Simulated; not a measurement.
# Charge state +1 of V_Sr-H in SrO (Fm-3m)

Wanted: the geometry of V_Sr-H at charge +1 in SrO (Fm-3m), and the states that it brings. We take a cell of 54 host atoms with 1 Sr taken out and 1 H put in.

Calculated with an electronic-structure code; plane-wave PAW DFT, r2SCAN; relaxation and single points of a defect supercell at fixed charge in a uniform background.

## Step 1: The structure

The cell holds 54 atoms: 26 Sr, 27 O and 1 H. Its edges and angles: a = 10.947 Å, b = 10.947 Å, c = 10.947 Å, α = 60.0°, β = 60.0°, γ = 60.0°. It derives from SrO (space group Fm-3m). Nearest the centre at fractional (0.500, 0.500, 0.500): H54 at 1.58 Å, O29 at 2.58 Å, O47 at 2.58 Å, O45 at 2.58 Å, O35 at 2.58 Å, O51 at 2.58 Å, O33 at 2.58 Å, Sr11 at 3.65 Å. The cell carries charge +1.

Coordinates:

```xyz
54
Lattice="0.0000 7.7404 7.7404 7.7404 0.0000 7.7404 7.7404 7.7404 0.0000" Properties=species:S:1:pos:R:3 pbc="T T T"
Sr    2.5801    2.5801    2.5801
O     0.0000    0.0000    0.0000
Sr    5.1603    5.1603    2.5801
O     2.5801    2.5801    0.0000
Sr    7.7404    7.7404    2.5801
O     5.1603    5.1603    0.0000
Sr    5.1603    2.5801    5.1603
O     2.5801    0.0000    2.5801
Sr    7.7404    5.1603    5.1603
O     5.1603    2.5801    2.5801
Sr   10.3205    7.7404    5.1603
O     7.7404    5.1603    2.5801
Sr    7.7404    2.5801    7.7404
O     5.1603    0.0000    5.1603
Sr   10.3205    5.1603    7.7404
O     7.7404    2.5801    5.1603
Sr   12.9007    7.7404    7.7404
O    10.3205    5.1603    5.1603
Sr    2.5801    5.1603    5.1603
O     0.0000    2.5801    2.5801
Sr    5.1603    7.7404    5.1603
O     2.5801    5.1603    2.5801
Sr    7.7404   10.3205    5.1603
O     5.1603    7.7404    2.5801
Sr    5.1603    5.1603    7.7404
O     2.5801    2.5801    5.1603
O     5.1603    5.1603    5.1603
Sr   10.3205   10.3205    7.7404
O     7.7404    7.7404    5.1603
Sr    7.7404    5.1603   10.3205
O     5.1603    2.5801    7.7404
Sr   10.3205    7.7404   10.3205
O     7.7404    5.1603    7.7404
Sr   12.9007   10.3205   10.3205
O    10.3205    7.7404    7.7404
Sr    2.5801    7.7404    7.7404
O     0.0000    5.1603    5.1603
Sr    5.1603   10.3205    7.7404
O     2.5801    7.7404    5.1603
Sr    7.7404   12.9007    7.7404
O     5.1603   10.3205    5.1603
Sr    5.1603    7.7404   10.3205
O     2.5801    5.1603    7.7404
Sr    7.7404   10.3205   10.3205
O     5.1603    7.7404    7.7404
Sr   10.3205   12.9007   10.3205
O     7.7404   10.3205    7.7404
Sr    7.7404    7.7404   12.9007
O     5.1603    5.1603   10.3205
Sr   10.3205   10.3205   12.9007
O     7.7404    7.7404   10.3205
Sr   12.9007   12.9007   12.9007
O    10.3205   10.3205   10.3205
H     7.7404    9.3220    7.7404
```

The host's dielectric constants go in as inputs: 3.86 for the electrons alone, 21.43 with the ions, computed on the host (DFPT, PBEsol, on the r2SCAN cell), and a cell off the functional's own equilibrium shifts the ionic part.

The cell's shortest repeat is 10.9 Å.

The run is spin-polarised, with the moment locked to 2 μB.

## Step 2: Geometry, r2SCAN

Each atom starts 0.05 Å or so off its site in a random direction: a symmetric start keeps its symmetry, and would miss off-centre moves and Jahn–Teller distortions. Forces are taken at one point at (¼, ¼, ¼). The cell holds 1 electron fewer than the neutral one, with a uniform background that keeps it neutral on the whole. The moment is locked at 2 μB to get this spin state; other moments, where tried, are runs of their own.

Input file qp1_M2.relax/input.yaml:

```yaml
crystal:
  lattice:
    - [0.0, 2.58013597, 2.58013597]
    - [2.58013597, 0.0, 2.58013597]
    - [2.58013597, 2.58013597, 0.0]
  atoms:
    - { symbol: Sr, position: [0.5, 0.5, 0.5] }
    - { symbol: O, position: [0.0, 0.0, 0.0] }
  supercell: [3, 3, 3]
  defects:
    - { vacancy: 26 }
    - { interstitial: { symbol: H, position: [0.602162, 0.397838, 0.602162] } }
total_charge: 1
basis:
  ecutwfc: 500
  xc_grid: 2
hamiltonian:
  xc: r2scan
  pseudopotentials: { kind: paw, paw: { folder: soft_1 } }
kpoints:
  mp_grid: { grid: [1, 1, 1], shift: [0.25, 0.25, 0.25] }
magnetization:
  spin_polarized: true
  initial_magnetization: 2
  spin_locking: { lock_magnetization: hard }
scf:
  occupations: { method: fixed }
  max_iter: 100
output:
  forces: true
  charged_corrections:
    epsilon: 3.86
    static_epsilon: 21.43
    defect_position: [0.5, 0.5, 0.5]
relax:
  f_tol: 0.02
  max_steps: 80
  random_displacement: { amplitude: 0.05, seed: 5210 }
checkpoint:
  write: "../qp1_M2.relax.run"
  compress: false
  write_wavefunctions: true
  write_every: 100000
```

The run is started by

```bash
$ dft run input.yaml --threads 8 --pin off --max-ram 15073MiB --backend cpu --events-out ev --progress --plain --runs-dir out
```

Numbers of over 12 decimals in the logs are rounded to 6 here.

Log:

```text
[... repeated set-up lines and file paths are left out, and long positions are rounded to six places ...]
Warning: This run holds its total moment fixed (magnetization.spin_locking.lock_magnetization: hard) and mixes its density by anderson or broyden (scf.mixing.algorithm, typed or taken by auto). [...]
Engine: dft, aarch64-unknown-linux-gnu
Pseudopotentials: kind: paw
Pseudopotential: Sr, paw, valence charge 10, recommended cutoff 500 eV (meta_gga), soft_1/Sr.paw
Pseudopotential: O, paw, valence charge 6, recommended cutoff 500 eV (meta_gga), soft_1/O.paw
Pseudopotential: H, paw, valence charge 1, recommended cutoff 500 eV (meta_gga), soft_1/H.paw
Functional definition: r2SCAN
  parameter k0 = 0.174
  parameter k1 = 0.065
  parameter a1 = 4.9479
  exchange = r2scan_x(k0 = k0, k1 = k1, a1 = a1)
  correlation = r2scan_c
Crystal: 54 atoms, lattice volume = 927.516 Å³
Basis set: ecut = 500 eV, 23505 PW (Γ), exchange–correlation on 160×160×160 points (8 copies of the dense FFT grid, shifted against one another)
Bands: 266, of which v1, the nominal top of the filled ones, is band 211 counted from 1 (210 counted from 0)
Symmetry: 1 space group operations
k-points: 1
Non-local potential: Sr, projectors of the file, l = 0: 3, l = 1: 2, l = 2: 2
Non-local potential: O, projectors of the file, l = 0: 2, l = 1: 2, l = 2: 1
Non-local potential: H, projectors of the file, l = 0: 2, l = 1: 1
PAW form: soft (Blöchl's): semilocal exchange-correlation on the pseudo side does not see the compensation charge
PAW frozen core: Sr, regenerated for the run's functional (the file was generated under x = pbe(κ = 0.804, μ = 0.219515), c = pbe(β = 0.066725))
PAW frozen core: O, regenerated for the run's functional (the file was generated under x = pbe(κ = 0.804, μ = 0.219515), c = pbe(β = 0.066725))
PAW one-centre angular grid: Sr, 302 points (default); XC on 160 Gauss nodes
PAW one-centre angular grid: O, 302 points (default); XC on 160 Gauss nodes
PAW one-centre angular grid: H, 302 points (default); XC on 160 Gauss nodes
Initial density: superposition of atomic densities (chi_scale 0.1, normalization cell, long waves kept (reshape's long-wave potential 0.28 eV rms))
Starting moments: Σ|m| = 2 μB on 54 of 54 sites
Initial wavefunctions: pseudopotential atomic-orbital guess
Functional: x = r2scan, c = r2scan; τ floored in thin density (d = 2e-4 eV/Å³)
SCF iter   1: F=—  HF=-107897.120861 eV  |F-HF|=—  |Δ(HF+E_count)|=         —  Δρ=4.29e-2 (↑3.54e-2 ↓4.29e-2)  dr2=5.95e1  dr2_τ=5.87e-1  dr2_m=6.65e-1  M=2.000 μB ∫|m|=2.186 μB  β_m=1.20  ethr=3.10e-3  ⟨swp⟩=18.0  Hψ=3477  notcnv=0  defer=101
preconditioner: auto → Resta (q_TF=auto, 2.393 Å⁻¹)  ε∞=3.1  [insulator: Δε(μ)=0.138 eV  Ē_g=16.096 eV  n_scr=180 (ndim 8)  ℏωp=23.5 eV  f_vac=0.001  ε∞_Penn≈3.1]
spin=Collinear: Resta preconditioning applied to the charge; magnetization (m = ρ↑ − ρ↓) channel mixes plain (no charge-response kernel on spin).
SCF iter   2: F=—  HF=-107891.453073 eV  |F-HF|=—  |Δ(HF+E_count)|=    5.67e0  Δρ=1.77e-2 (↑1.69e-2 ↓1.77e-2)  dr2=1.49e1  dr2_τ=1.93e-1  dr2_m=3.18e-2  M=2.000 μB ∫|m|=2.479 μB  β_m=1.20  ethr=3.10e-3  ⟨swp⟩=4.0  Hψ=930  notcnv=0  defer=105  κ⁻¹=1.0e0(r=1)
SCF iter   3: F=—  HF=-107890.863266 eV  |F-HF|=—  |Δ(HF+E_count)|=   5.90e-1  Δρ=1.17e-2 (↑1.09e-2 ↓1.17e-2)  dr2=6.64e0  dr2_τ=4.28e-2  dr2_m=4.90e-2  M=2.000 μB ∫|m|=2.419 μB  β_m=1.20  ethr=3.10e-3  ⟨swp⟩=2.0  Hψ=731  notcnv=0  defer=106  κ⁻¹=5.4e-2(r=2)
SCF iter   4: F=—  HF=-107891.463672 eV  |F-HF|=—  |Δ(HF+E_count)|=   6.00e-1  Δρ=1.57e-2 (↑5.76e-3 ↓1.57e-2)  dr2=4.41e0  dr2_τ=6.84e-2  dr2_m=4.91e-1  M=2.000 μB ∫|m|=2.438 μB  β_m=1.20  ethr=1.57e-3  ⟨swp⟩=4.0  Hψ=847  notcnv=0  defer=106  κ⁻¹=4.4e-2(r=3)
SCF iter   5: F=—  HF=-107891.506593 eV  |F-HF|=—  |Δ(HF+E_count)|=   4.29e-2  Δρ=1.10e-2 (↑4.83e-3 ↓1.10e-2)  dr2=2.69e0  dr2_τ=2.98e-2  dr2_m=1.96e-1  M=2.000 μB ∫|m|=2.391 μB  β_m=1.20  ethr=1.05e-3  ⟨swp⟩=2.0  Hψ=569  notcnv=0  defer=106  κ⁻¹=1.9e-2(r=4)
SCF iter   6: F=—  HF=-107891.605769 eV  |F-HF|=—  |Δ(HF+E_count)|=   9.92e-2  Δρ=9.43e-3 (↑2.95e-3 ↓9.43e-3)  dr2=1.36e0  dr2_τ=2.53e-2  dr2_m=1.81e-1  M=2.000 μB ∫|m|=2.394 μB  β_m=1.20  ethr=6.38e-4  ⟨swp⟩=3.5  Hψ=691  notcnv=0  defer=106  κ⁻¹=5.3e-3(r=5)
SCF iter   7: F=—  HF=-107891.615685 eV  |F-HF|=—  |Δ(HF+E_count)|=   9.92e-3  Δρ=6.03e-3 (↑2.15e-3 ↓6.03e-3)  dr2=6.27e-1  dr2_τ=8.67e-3  dr2_m=6.40e-2  M=2.000 μB ∫|m|=2.380 μB  β_m=1.20  ethr=3.22e-4  ⟨swp⟩=3.5  Hψ=655  notcnv=0  defer=106  κ⁻¹=3.1e-3(r=6)
SCF iter   8: F=—  HF=-107891.609890 eV  |F-HF|=—  |Δ(HF+E_count)|=   5.80e-3  Δρ=5.05e-3 (↑2.03e-3 ↓5.05e-3)  dr2=4.66e-1  dr2_τ=6.11e-3  dr2_m=4.26e-2  M=2.000 μB ∫|m|=2.376 μB  β_m=1.20  ethr=1.49e-4  ⟨swp⟩=2.0  Hψ=513  notcnv=0  defer=106  κ⁻¹=6.2e-4(r=7)
SCF iter   9: F=—  HF=-107891.613894 eV  |F-HF|=—  |Δ(HF+E_count)|=   4.00e-3  Δρ=4.90e-3 (↑1.58e-3 ↓4.90e-3)  dr2=3.86e-1  dr2_τ=5.88e-3  dr2_m=4.46e-2  M=2.000 μB ∫|m|=2.372 μB  β_m=1.20  ethr=1.10e-4  ⟨swp⟩=4.0  Hψ=774  notcnv=0  defer=106  κ⁻¹=2.1e-4(r=8)
SCF iter  10: F=—  HF=-107891.627338 eV  |F-HF|=—  |Δ(HF+E_count)|=   1.34e-2  Δρ=5.30e-3 (↑9.52e-4 ↓5.30e-3)  dr2=4.23e-1  dr2_τ=6.57e-3  dr2_m=5.71e-2  M=2.000 μB ∫|m|=2.370 μB  β_m=1.20  ethr=9.15e-5  ⟨swp⟩=2.5  Hψ=513  notcnv=0  defer=106  κ⁻¹=1.4e-4(r=8)
SCF iter  11: F=—  HF=-107891.628843 eV  |F-HF|=—  |Δ(HF+E_count)|=   1.50e-3  Δρ=5.28e-3 (↑8.69e-4 ↓5.28e-3)  dr2=4.21e-1  dr2_τ=6.45e-3  dr2_m=5.73e-2  M=2.000 μB ∫|m|=2.373 μB  β_m=1.20  ethr=9.15e-5  ⟨swp⟩=1.5  Hψ=513  notcnv=0  defer=106  κ⁻¹=1.2e-4(r=8)
SCF iter  12: F=—  HF=-107891.629919 eV  |F-HF|=—  |Δ(HF+E_count)|=   1.08e-3  Δρ=4.24e-3 (↑5.72e-4 ↓4.24e-3)  dr2=2.82e-1  dr2_τ=4.15e-3  dr2_m=3.64e-2  M=2.000 μB ∫|m|=2.374 μB  β_m=1.20  ethr=9.15e-5  ⟨swp⟩=3.0  Hψ=517  notcnv=0  defer=106  κ⁻¹=1.9e-4(r=8)
SCF iter  13: F=—  HF=-107891.626325 eV  |F-HF|=—  |Δ(HF+E_count)|=   3.59e-3  Δρ=1.32e-3 (↑2.97e-4 ↓1.32e-3)  dr2=2.61e-2  dr2_τ=4.53e-4  dr2_m=3.73e-3  M=2.000 μB ∫|m|=2.367 μB  β_m=1.20  ethr=6.69e-5  ⟨swp⟩=2.0  Hψ=503  notcnv=0  defer=106  κ⁻¹=2.1e-4(r=8)
SCF iter  14: F=—  HF=-107891.626807 eV  |F-HF|=—  |Δ(HF+E_count)|=   4.82e-4  Δρ=8.37e-4 (↑2.13e-4 ↓8.37e-4)  dr2=1.12e-2  dr2_τ=1.62e-4  dr2_m=1.36e-3  M=2.000 μB ∫|m|=2.365 μB  β_m=1.20  ethr=6.18e-6  ⟨swp⟩=3.5  Hψ=522  notcnv=0  defer=106  κ⁻¹=1.7e-4(r=8)
SCF iter  15: F=—  HF=-107891.626842 eV  |F-HF|=—  |Δ(HF+E_count)|=   3.47e-5  Δρ=3.98e-4 (↑1.42e-4 ↓3.98e-4)  dr2=2.44e-3  dr2_τ=4.02e-5  dr2_m=2.92e-4  M=2.000 μB ∫|m|=2.362 μB  β_m=1.20  ethr=2.65e-6  ⟨swp⟩=2.5  Hψ=660  notcnv=0  defer=106  κ⁻¹=1.0e-4(r=8)
[...]
SCF iter  10: F=—  HF=-107892.953078 eV  |F-HF|=—  |Δ(HF+E_count)|=   4.50e-7  Δρ=1.76e-5 (↑4.21e-6 ↓1.76e-5)  dr2=4.97e-6  dr2_τ=7.03e-8  dr2_m=5.87e-7  M=2.000 μB ∫|m|=2.421 μB  β_m=1.20  ethr=7.86e-10  ⟨swp⟩=2.0  Hψ=662  notcnv=0  defer=94  κ⁻¹=8.0e-6(r=8)
SCF iter  11: F=—  HF=-107892.953078 eV  |F-HF|=—  |Δ(HF+E_count)|=   5.36e-8  Δρ=5.97e-6 (↑2.30e-6 ↓5.97e-6)  dr2=6.44e-7  dr2_τ=1.04e-8  dr2_m=5.96e-8  M=2.000 μB ∫|m|=2.421 μB  β_m=1.20  ethr=7.86e-10  ⟨swp⟩=2.0  Hψ=501  notcnv=0  defer=94  κ⁻¹=4.1e-6(r=8)
SCF iter  12: F=—  HF=-107892.953078 eV  |F-HF|=—  |Δ(HF+E_count)|=   4.12e-8  Δρ=2.89e-6 (↑1.62e-6 ↓2.89e-6)  dr2=1.50e-7  dr2_τ=2.74e-9  dr2_m=1.26e-8  M=2.000 μB ∫|m|=2.421 μB  β_m=1.20  ethr=1.53e-10  ⟨swp⟩=2.0  Hψ=517  notcnv=0  defer=94  κ⁻¹=1.5e-5(r=8)
SCF iter  13: F=—  HF=-107892.953078 eV  |F-HF|=—  |Δ(HF+E_count)|=   1.49e-8  Δρ=2.33e-6 (↑1.16e-6 ↓2.33e-6)  dr2=9.23e-8  dr2_τ=1.48e-9  dr2_m=8.59e-9  M=2.000 μB ∫|m|=2.421 μB  β_m=1.20  ethr=2.37e-11  ⟨swp⟩=4.0  Hψ=1459  notcnv=0  κ⁻¹=4.5e-5(r=8)
SCF iter  14: F=—  HF=-107892.953078 eV  |F-HF|=—  |Δ(HF+E_count)|=   9.14e-9  Δρ=1.77e-6 (↑7.66e-7 ↓1.77e-6)  dr2=5.13e-8  dr2_τ=8.33e-10  dr2_m=4.79e-9  M=2.000 μB ∫|m|=2.421 μB  β_m=1.20  ethr=2.19e-11  ⟨swp⟩=3.0  Hψ=1113  notcnv=0  κ⁻¹=1.2e-4(r=8)
SCF iter  15: F=-107892.953078 eV  HF=-107892.953078 eV  |F-HF|=5.25e-9  |Δ(HF+E_count)|=   7.04e-9  Δρ=8.23e-7 (↑3.08e-7 ↓8.23e-7)  dr2=1.06e-8  dr2_τ=1.99e-10  dr2_m=1.27e-9  M=2.000 μB ∫|m|=2.421 μB  ethr=1.22e-11  ⟨swp⟩=3.0  Hψ=1133  notcnv=0
SCF 6 converged in 15 iterations: F = -107892.953078 eV  dr2 = 1.06e-8
relax step   6: F+E_penalty+E_count = -107892.95307785 eV  Δ(F+E_penalty+E_count) = -5.138e-4 eV  max|allowed force component| = 1.612e-2 eV/Å  Δτ_max = 0.0058 Å  (15 SCF iters, accepted)
NSCF: frozen V_eff on 1 k-points
the band table was solved once a step of the walk had ended and its energy, with any forces and stress, was formed, with the checks that follow a solve (2837 applications of the Hamiltonian). They found nothing against the state; [...]
iter 1 solved again at ethr=2.49e-12 eV; its pass at ethr=3.10e-3 eV (dr2=1.05e-8 eV) is discarded
SCF iter   1: F=—  HF=-107892.953078 eV  |F-HF|=—  |Δ(HF+E_count)|=         —  Δρ=8.23e-7 (↑3.08e-7 ↓8.23e-7)  dr2=1.07e-8  dr2_τ=2.00e-10  dr2_m=1.27e-9  M=2.000 μB ∫|m|=2.421 μB  β_m=1.20  ethr=2.49e-12  ⟨swp⟩=2.0  Hψ=1841  notcnv=0
SCF iter   2: F=-107892.953078 eV  HF=-107892.953078 eV  |F-HF|=3.49e-10  |Δ(HF+E_count)|=    0.00e0  Δρ=4.74e-7 (↑2.74e-7 ↓4.74e-7)  dr2=2.61e-9  dr2_τ=1.28e-10  dr2_m=6.08e-10  M=2.000 μB ∫|m|=2.421 μB  ethr=2.49e-12  ⟨swp⟩=2.5  Hψ=979  notcnv=0
SCF 7 converged in 2 iterations: F = -107892.953078 eV  dr2 = 2.61e-9
NSCF: frozen V_eff on 1 k-points
the band table was solved once a step of the walk had ended and its energy, with any forces and stress, was formed, with the checks that follow a solve (1910 applications of the Hamiltonian). They found nothing against the state; [...]
SCF converged after 2 iterations
Stability not checked: this state was not tested for a lower state beside it, because the mixer in use, unlike msr1, does not test its closes by its own steps (another_mixer; see scf.mixing.algorithm and scf.lower_state_search)
Magnetization: 2.0000 μB (212.0000 up, 210.0000 down)
Absolute magnetization: 2.4181 μB (∫|ρ↑−ρ↓|, with the PAW one-centre terms)
Spin contamination: 0.0116 ħ² per cell (⟨S²⟩ above its minimum at these occupations)
Per-site moments (μB) at R_I (Å): [(-0.00100906, 1.063276), (0.190210, 1.049296), (-0.00106782, 1.063121), [... 51 left out ...]
Free energy (F): -107892.953078 eV
Harris-Foulkes:  -107892.953078 eV  (|F-HF|=3.49e-10)
Internal energy: -107892.953078 eV  (E = F + TS)
E sigma→0 (E₀):  -107892.953078 eV
Fermi energy:    7.050530 (↑ 6.999987, ↓ 7.050530) eV
--- Per-component energies (eV) ---
  E_band       = -2031.270730
  E_kinetic    = 10708.891863
  E_local      = -24429.961010  (includes V_loc(G=0)·N_el)
  E_nonlocal   = 7442.124401
  E_hartree    = 6715.007418
  E_xc         = -6256.553739
  E_vxc        = -7268.735767  (∫ρ·V_xc dr)
  E_paw        = -74947.302377  (= ΣΔE_a)
  E_vpaw       = -2332.734095  (= ΣTr[D̂ρ^β])
  E_aug_tail   = 0.007210  (compensation charges beyond the density's cutoff)
  E_vtau       = 419.122303  (kinetic-family band-sum trace: ∫τ·v_τ [+ j·A + Jᵃ·Aᵃ] dr)
  E_ewald      = -27120.507492
  E_core_change = -4.659352  (= ΣΔE_core)
  E_smearing   = -0.000000  (= −TS)
  E_closure    = -0.000000  (closes the sum)
  E_deformation_potential = 18.033103  (in the stress; not in F)
  Σ components = -107892.953078   (vs F -107892.953078, Δ=0.00e0)
--- Forces (eV/Å), atoms counted from 1 ---
  atom   1  Sr     0.00083348     0.00049626    -0.00010698
  atom   2  O     -0.00374171    -0.00218785    -0.00275187
  [... 6 atoms left out ...]
  atom   9  Sr    -0.00412812     0.00005948     0.00526612
  [... 1 atom left out ...]
  atom  11  Sr    -0.00198409     0.00120544    -0.00077735
  [... 3 atoms left out ...]
  atom  15  Sr    -0.01119561     0.00555986    -0.00037146
  [... 13 atoms left out ...]
  atom  29  O      0.00145124     0.00326927    -0.00306143
  [... 3 atoms left out ...]
  atom  33  O     -0.00025346     0.00548874     0.00182343
  [... 1 atom left out ...]
  atom  35  O      0.00191513     0.00175726     0.00091561
  [... 9 atoms left out ...]
  atom  45  O     -0.00237737     0.00333563     0.00279590
  [... 1 atom left out ...]
  atom  47  O     -0.00128524     0.00265390    -0.00231235
  [... 3 atoms left out ...]
  atom  51  O     -0.00081053    -0.00110064     0.00111372
  [... 2 atoms left out ...]
  atom  54  H      0.00173571    -0.00124581    -0.00336582
  max |Σ_I F_I| component: 1.10e-2 eV/Å
--- Charged-cell corrections in eV (Makov–Payne, q = +1.000 e, ε = 21.430) ---
  F (periodic)     = -107892.953078  (uncorrected; the corrections below are reported, never added to it)
  E_corr1          = +0.099502  (monopole, q²α_M/2εL)
  F Makov-Payne    = -107892.853576  (F + E_corr1; no measured alignment; for a localised charge, not one spread in a band: unchecked)
  no potential alignment in this run, which stands beside a crystal: run the host's input off dft write-host-input, and read the two finished runs by dft place-levels (neither reads a slab, a wire or a sheet, whose cell leaves a vacuum)
--- Band table (eV) ---
  k-point 0 ↑: bands = ["-26.3923", "-26.2172", "-26.1916", "-26.1861", [... 258 left out ...] "15.2267", "15.2475", "15.2864", "15.3014"]
  k-point 0 ↓: bands = ["-26.3937", "-26.2191", "-26.1936", "-26.1880", [... 258 left out ...] "15.2424", "15.2640", "15.2971", "15.3115"]
--- Relaxed structure (6 steps of the walk, 6 accepted, 0 SCFs on fresh bases) ---
  F+E_penalty+E_count = -107892.95307785 eV   max|allowed force component| = 1.612e-2 eV/Å
  atoms:
    - { symbol: Sr, position: [0.167162, 0.165413, 0.166833] }
    - { symbol: O, position: [-0.004079, 0.004627, -0.004350] }
    [... 6 atoms left out ...]
    - { symbol: Sr, position: [0.172863, 0.499572, 0.499825] }
    [... 1 atom left out ...]
    - { symbol: Sr, position: [0.171897, 0.498875, 0.829668] }
    [... 3 atoms left out ...]
    - { symbol: Sr, position: [0.173466, 0.826199, 0.500298] }
    [... 13 atoms left out ...]
    - { symbol: O, position: [0.321693, 0.318794, 0.680731] }
    [... 3 atoms left out ...]
    - { symbol: O, position: [0.319914, 0.679846, 0.319643] }
    [... 1 atom left out ...]
    - { symbol: O, position: [0.321504, 0.678269, 0.680965] }
    [... 9 atoms left out ...]
    - { symbol: O, position: [0.681026, 0.318800, 0.321366] }
    [... 1 atom left out ...]
    - { symbol: O, position: [0.663593, 0.336117, 0.663145] }
    [... 3 atoms left out ...]
    - { symbol: O, position: [0.681282, 0.678270, 0.321220] }
    [... 2 atoms left out ...]
    - { symbol: H, position: [0.601104, 0.398582, 0.600277] }
```

It took 3.2 min on 8 threads of Arm Neoverse V2, shared host; peak memory 3.8 GiB.

Step by step:

```
step  energy less that of the first step (eV)  largest force component (eV/Å)
   1                                   0.0000                          3.7738
   2                                  -0.9708                          1.8681
   3                                  -1.3005                          0.1329
   4                                  -1.3201                          0.0711
   5                                  -1.3236                          0.0272
   6                                  -1.3241                          0.0161
```

The atoms that moved most (Å, from the sites as typed, ahead of the random displacement, the mean shift of all atoms taken out):

```csv
atom,dx,dy,dz,length
O35,0.206,0.023,0.001,0.207
O51,0.001,0.023,0.206,0.207
O33,0.001,-0.206,0.001,0.206
O29,0.001,0.022,-0.200,0.201
O45,-0.200,0.022,0.001,0.201
Sr38,-0.085,-0.006,-0.001,0.085
Sr23,-0.001,-0.006,-0.084,0.084
Sr44,-0.001,-0.013,0.082,0.083
```

The largest force component ends at 0.0161 eV/Å, within the tolerance of 0.02 eV/Å. The energy fell by 1.32 eV, counted from the randomly displaced start.

The atoms nearest to the centre after the run:

| atom | distance (Å) |
| --- | --- |
| H54 | 1.559 |
| O47 | 2.529 |
| O35 | 2.781 |
| O29 | 2.783 |
| O51 | 2.783 |
| O45 | 2.785 |
| O33 | 2.790 |
| Sr15 | 3.573 |
| Sr30 | 3.575 |
| Sr9 | 3.584 |
| Sr25 | 3.586 |
| Sr32 | 3.598 |
| Sr11 | 3.600 |
| Sr42 | 3.605 |
| Sr21 | 3.606 |

Neighbours of the added atoms: H54: O47 0.97, Sr44 2.85, Sr38 2.85 Å.

(Part 1 of 2 ends here.)

[Logs are printed without paths, hosts, clocks, repeated set-up lines and the standing remarks that a program may print on its own settings, such as how far it seeks lower states.]

[Hosts, paths, dates, database ids (printed as entryN), source tags and the programs' standing remarks are cut or masked in the printed files.]

[A defect's name tells the site on which it was built; relaxed atoms can leave that site.]

[For some hosts the program warned that the k-mesh of the response run may be too coarse for force constants and the static dielectric constant; such warnings are not shown here.]
